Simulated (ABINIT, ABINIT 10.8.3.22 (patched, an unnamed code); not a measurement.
# RbCl (Pm-3m): G0W0 with ABINIT, start to end

Aim: the G0W0 gap of RbCl (Pm-3m) on LDA, step by step.

Program: ABINIT 10.8.3.22 (patched build). Level of theory: LDA and many-body steps on it, plane waves. Results are calculated unless marked as measured.

Report form: the programs' logs are mostly left out.

### Step 1. The structure

Symmetry: Pm-3m, No. 221, cubic system. The conventional cell has a = 3.936 Å, b = 3.936 Å, c = 3.936 Å, α = 90.00°, β = 90.00°, γ = 90.00°. Rb has 8 Cl at 3.41 Å nearest. Nearest to Cl lie 8 Rb at 3.41 Å. Farther neighbours and most contacts between anions are not listed.

The cell and positions are those that the Materials Project relaxed with its own functionals (PBE, PBE+U or r2SCAN), kept fixed. This is not the form that RbCl usually takes at ambient conditions.

### Step 2. Ground state

This step: ABINIT 10.8.3.22 (patched build); DFT, LDA, plane waves, norm-conserving pseudopotentials.

The ground-state density comes first.

The input, run.abi:

```
acell 3*1.0 Angstrom
rprim 
  3.935970510000 0.000000000000 0.000000000000
  0.000000000000 3.935970510000 0.000000000000
  0.000000000000 0.000000000000 3.935970510000
ntypat 2
znucl 37 17
natom 2
typat 1 2
xred 
  0.000000000000 0.000000000000 0.000000000000
  0.500000000000 0.500000000000 0.500000000000
pp_dirpath "pseudos"
pseudos "Rb.upf, Cl.upf"
ecut 24
ngkpt 6 6 6
nshiftk 1
shiftk 0 0 0
kptopt 1
chksymbreak 0
nband 13
occopt 1
tolvrs 1e-10
nstep 60
prtwf 0
optforces 0
optstress 0
indata_prefix "in"
outdata_prefix "out"
tmpdata_prefix "tmp"
```

The run is started by

```
$ abinit run.abi > log
```

Wall time 25 s (1 MPI rank of Arm Neoverse N1, shared host); peak memory 0.07 GiB.

Numbers from this step:

| Property | Result |
| --- | --- |
| total energy | -1187.7837 eV |
| gap | 4.523 eV |
| k of the valence top | 0.5, 0.5, 0 |
| k of the conduction bottom | 0, 0, 0 |
| least direct gap | 4.620 eV |

The gap is indirect, with the least direct gap 0.10 eV higher.

### Step 3. Bands along the symmetry lines

The cheap functional maps the bands first; the places of the edges decide which points the dearer methods must see.

The input, run.abi:

```
acell 3*1.0 Angstrom
rprim 
  3.935970510000 0.000000000000 0.000000000000
  0.000000000000 3.935970510000 0.000000000000
  0.000000000000 0.000000000000 3.935970510000
ntypat 2
znucl 37 17
natom 2
typat 1 2
xred 
  0.000000000000 0.000000000000 0.000000000000
  0.500000000000 0.500000000000 0.500000000000
pp_dirpath "pseudos"
pseudos "Rb.upf, Cl.upf"
ecut 24
iscf -2
irdden 1
kptopt 0
nkpt 50
kpt 
  0.00000000 0.00000000 0.00000000
  0.00000000 0.06250000 0.00000000
  0.00000000 0.12500000 0.00000000
  0.00000000 0.18750000 0.00000000
  0.00000000 0.25000000 0.00000000
  0.00000000 0.31250000 0.00000000
  0.00000000 0.37500000 0.00000000
  0.00000000 0.43750000 0.00000000
  0.00000000 0.50000000 0.00000000
  0.06250000 0.50000000 0.00000000
  0.12500000 0.50000000 0.00000000
  0.18750000 0.50000000 0.00000000
  0.25000000 0.50000000 0.00000000
  0.31250000 0.50000000 0.00000000
  0.37500000 0.50000000 0.00000000
  0.43750000 0.50000000 0.00000000
  0.50000000 0.50000000 0.00000000
  0.43750000 0.43750000 0.00000000
  0.37500000 0.37500000 0.00000000
  0.31250000 0.31250000 0.00000000
  0.25000000 0.25000000 0.00000000
  0.18750000 0.18750000 0.00000000
  0.12500000 0.12500000 0.00000000
  0.06250000 0.06250000 0.00000000
  0.00000000 0.00000000 0.00000000
  0.06250000 0.06250000 0.06250000
  0.12500000 0.12500000 0.12500000
  0.18750000 0.18750000 0.18750000
  0.25000000 0.25000000 0.25000000
  0.31250000 0.31250000 0.31250000
  0.37500000 0.37500000 0.37500000
  0.43750000 0.43750000 0.43750000
  0.50000000 0.50000000 0.50000000
  0.43750000 0.50000000 0.43750000
  0.37500000 0.50000000 0.37500000
  0.31250000 0.50000000 0.31250000
  0.25000000 0.50000000 0.25000000
  0.18750000 0.50000000 0.18750000
  0.12500000 0.50000000 0.12500000
  0.06250000 0.50000000 0.06250000
  0.00000000 0.50000000 0.00000000
  0.50000000 0.50000000 0.50000000
  0.50000000 0.50000000 0.43750000
  0.50000000 0.50000000 0.37500000
  0.50000000 0.50000000 0.31250000
  0.50000000 0.50000000 0.25000000
  0.50000000 0.50000000 0.18750000
  0.50000000 0.50000000 0.12500000
  0.50000000 0.50000000 0.06250000
  0.50000000 0.50000000 0.00000000
istwfk *1
nband 15
nbdbuf 2
tolwfr 1e-08
nstep 40
prtwf 0
prtvol 0
indata_prefix "in"
outdata_prefix "out"
tmpdata_prefix "tmp"
```

The run is started by

```
$ abinit run.abi > log
```

Run time: 39 s. Hardware: 1 MPI rank; peak memory 0.08 GiB.

This step gave:

```yaml
gap: 4.523 eV
k_of_the_valence_top: 0.5, 0.5, 0
k_of_the_conduction_bottom: 0, 0, 0
least_direct_gap: 4.620 eV
```

The gap is 4.523 eV, as in the run before at this level.

The electronic bands at the labelled points (eV, zero at the top of the highest filled band; v1 is the highest filled band, c1 the lowest empty one):

```tsv
point	v4	v3	v2	v1	c1	c2	c3	c4
Γ	-8.39	-0.10	-0.10	-0.10	4.52	5.93	5.93	10.83
halfway	-8.36	-0.96	-0.15	-0.15	5.87	6.42	7.15	10.53
X	-8.32	-1.61	-0.21	-0.21	7.29	7.81	7.97	9.49
halfway	-8.29	-1.24	-0.57	-0.11	6.63	7.29	8.85	9.41
M	-8.27	-0.86	-0.86	0.00	5.84	6.64	8.64	8.64
halfway	-8.32	-0.95	-0.55	-0.13	6.37	6.96	8.04	9.51
Γ	-8.39	-0.10	-0.10	-0.10	4.52	5.93	5.93	10.83
halfway	-8.50	-0.73	-0.67	-0.67	7.37	8.08	8.08	8.65
R	-8.73	-1.27	-1.27	-1.27	9.31	9.31	9.31	9.53
halfway	-8.53	-1.14	-0.79	-0.48	7.45	7.85	8.09	9.24
X	-8.32	-1.61	-0.21	-0.21	7.29	7.81	7.97	9.49
jump to R	-8.73	-1.27	-1.27	-1.27	9.31	9.31	9.31	9.53
halfway	-8.51	-1.07	-1.07	-0.71	7.20	8.06	8.71	8.71
M	-8.27	-0.86	-0.86	0.00	5.84	6.64	8.64	8.64
```

### Step 4. Empty states on the mesh, 2×2×2 mesh, 117 bands

The sums over transitions need many empty states on a uniform mesh; this step solves for them.

The input, run.abi:

```
acell 3*1.0 Angstrom
rprim 
  3.935970510000 0.000000000000 0.000000000000
  0.000000000000 3.935970510000 0.000000000000
  0.000000000000 0.000000000000 3.935970510000
ntypat 2
znucl 37 17
natom 2
typat 1 2
xred 
  0.000000000000 0.000000000000 0.000000000000
  0.500000000000 0.500000000000 0.500000000000
pp_dirpath "pseudos"
pseudos "Rb.upf, Cl.upf"
ecut 24
ngkpt 2 2 2
nshiftk 1
shiftk 0 0 0
kptopt 1
chksymbreak 0
iscf -2
irdden 1
istwfk *1
nband 117
nbdbuf 10
tolwfr 1e-09
nstep 60
prtvol 0
indata_prefix "in"
outdata_prefix "out"
tmpdata_prefix "tmp"
```

The run is started by

```
$ abinit run.abi > log
```

It took 49 s on 1 MPI rank; peak memory 0.07 GiB.

Numbers from this step:

| Item | Value |
| --- | --- |
| gap | 4.523 eV |
| k of the valence top | 0.5, 0.5, 0 |
| k of the conduction bottom | 0, 0, 0 |
| least direct gap | 4.620 eV |
| k points computed | 4 |
| lowest point of the top converged band, above the valence top | 73.7614 eV |

On this mesh the gap is 4.523 eV.

### Step 5. Screening, 2×2×2 mesh, 107 bands, screening to 176.9 eV

The RPA dielectric matrix is built and inverted for each q.

This step: RPA screening on LDA, plane waves, norm-conserving pseudopotentials.

Changes to run.abi since step 4:

```diff
@@ -20,10 +20,11 @@
 chksymbreak 0
-iscf -2
-irdden 1
 istwfk *1
-nband 117
-nbdbuf 10
-tolwfr 1e-09
-nstep 60
-prtvol 0
+occopt 1
+irdwfk 1
+optdriver 3
+nband 107
+ecuteps 6.5
+inclvkb 2
+awtr 1
+symchi 1
 indata_prefix "in"
```

The run is started by

```
$ abinit run.abi > log
```

The job ended after 19 s (1 MPI rank; peak memory 0.18 GiB).

Numbers from this step:

```yaml
eps_infinity_with_local_fields_on_this_mesh_along_the_program_s_q_direction: 3.091
the_same_without_local_fields: 3.584
plasma_frequency: 19.02 eV
plane_waves_in_the_screening_matrix: 341
```

Local fields lower ε∞ by 14 %. On a Γ-centred mesh this coarse the value itself is usually too large, while a short band sum pulls it down.

### Step 6. Self-energy, 2×2×2 mesh, 107 bands, screening to 176.9 eV

The self-energy is evaluated for the states that the input lists, and the levels follow from it, in one-shot runs by the linearised quasiparticle equation.

This step: G0W0 on LDA, plane waves, norm-conserving pseudopotentials.

Changes to run.abi since step 5:

```diff
@@ -23,8 +23,17 @@
 irdwfk 1
-optdriver 3
+optdriver 4
 nband 107
+gwcalctyp 0
+ecutsigx 24
+symsigma 1
+nkptgw 2
+kptgw 
+  0.5000000000 0.5000000000 0.0000000000
+  0.0000000000 0.0000000000 0.0000000000
+bdgw 
+  6 10
+  6 11
 ecuteps 6.5
-inclvkb 2
-awtr 1
-symchi 1
+irdscr 1
+ppmodel 1
 indata_prefix "in"
```

The run is started by

```
$ abinit run.abi > log
```

It took 55 s on 1 MPI rank; peak memory 0.21 GiB.

Numbers from this step:

```yaml
g0w0_gap_on_the_points_computed: 7.386 eV
starting_gap_on_the_mesh: 4.523 eV
k_of_the_valence_top: 0.5, 0.5, 0
k_of_the_conduction_bottom: 0, 0, 0
z_at_the_valence_top: 0.797
z_at_the_conduction_bottom: 0.853
least_direct_g0w0_gap_on_the_computed_points: 7.476 eV
```

The gap on the mesh goes from 4.52 eV to 7.39 eV, a correction of +2.86 eV.

Limits: finite bands, cutoff and mesh; no spin-orbit coupling; coarse k mesh. v1 is the top filled band, c1 the lowest empty one. Levels before and after the correction, in eV, zero at the valence-band top of each column:

```tsv
	conduction bottom	valence top
Kohn-Sham	4.52	0.00
G0W0	7.39	0.00
```

```tsv
	level	energy (eV)
Kohn-Sham	(0.5 0.5 0) v3-v2	-0.864
Kohn-Sham	(0.5 0.5 0) v1	0.000
Kohn-Sham	(0.5 0.5 0) c1	5.837
Kohn-Sham	(0.5 0.5 0) c2	6.638
Kohn-Sham	Γ v3-v1	-0.097
Kohn-Sham	Γ c1	4.523
Kohn-Sham	Γ c2-c3	5.927
G0W0	(0.5 0.5 0) v3-v2	-0.865
G0W0	(0.5 0.5 0) v1	0.000
G0W0	(0.5 0.5 0) c1	8.819
G0W0	(0.5 0.5 0) c2	9.710
G0W0	Γ v3-v1	-0.090
G0W0	Γ c1	7.386
G0W0	Γ c2-c3	8.947
```

### Step 7. Where the time went

Times are wall times on 1 MPI rank of Arm Neoverse N1, shared host, good to a factor of about two.

```tsv
step	time	share	memory (GiB)
ground state	25 s	13 %	0.07
bands along the symmetry lines	39 s	21 %	0.08
empty states on the mesh	49 s	26 %	0.07
screening	19 s	10 %	0.18
self-energy	55 s	29 %	0.21
```

### Step 8. Outcome

* LDA gap: 4.52 eV, indirect
* G0W0 gap on the mesh: 7.39 eV
* GW settings: 2×2×2 mesh, 107 bands, screening to 176.9 eV, Godby-Needs plasmon pole
* known limits: not at the basis limit; no spin-orbit coupling; coarse k mesh

G0W0 moves the gap on the mesh from 4.52 eV to 7.39 eV (+2.86 eV), with Z of 0.80 and 0.85 at the edges. Local fields lower the RPA ε∞ on this mesh from 3.58 to 3.09; a Γ-centred mesh this coarse tends to raise both, most where the direct gap is narrow, while a short band sum lowers them. Only 2 of the mesh's irreducible points were corrected, so a valley elsewhere could overtake. Bands and cutoff are finite, so the gap is not at the basis limit. The miss can reach some tenths of an eV and take either sign; the mesh is an error of its own. In the G0W0 run levels were corrected at 2 k points alone, so a gap called «on the mesh» is the least over those, and an edge elsewhere would be missed. The 2×2×2 mesh is coarse for this cell, which bears on the long-range parts of exchange and screening. The many-body steps are scalar-relativistic: spin-orbit coupling is not in them.

[Paths, hosts, dates, memory and timing lines, banners, echoed tables and standing remarks are left out of the program output.]

[Logs are printed without paths, hosts, clocks, repeated set-up lines and the standing remarks that a program may print on its own settings, such as how far it seeks lower states.]

[Runs of the session that timed out or met a known fault of the program may be left out.]

[Hosts, paths, dates, database ids (printed as entryN), source tags and the programs' standing remarks are cut or masked in the printed files.]

[G0W0 gaps are taken among the corrected bands and points alone; a level outside them can change the order at an edge.]

[Where the unnamed code stands beside ABINIT at settings called matched, ABINIT's density can come from a denser mesh and the files from another edition; pairs whose starting gaps differed by over 0.03 eV were left out, so agreement reads better than it is.]
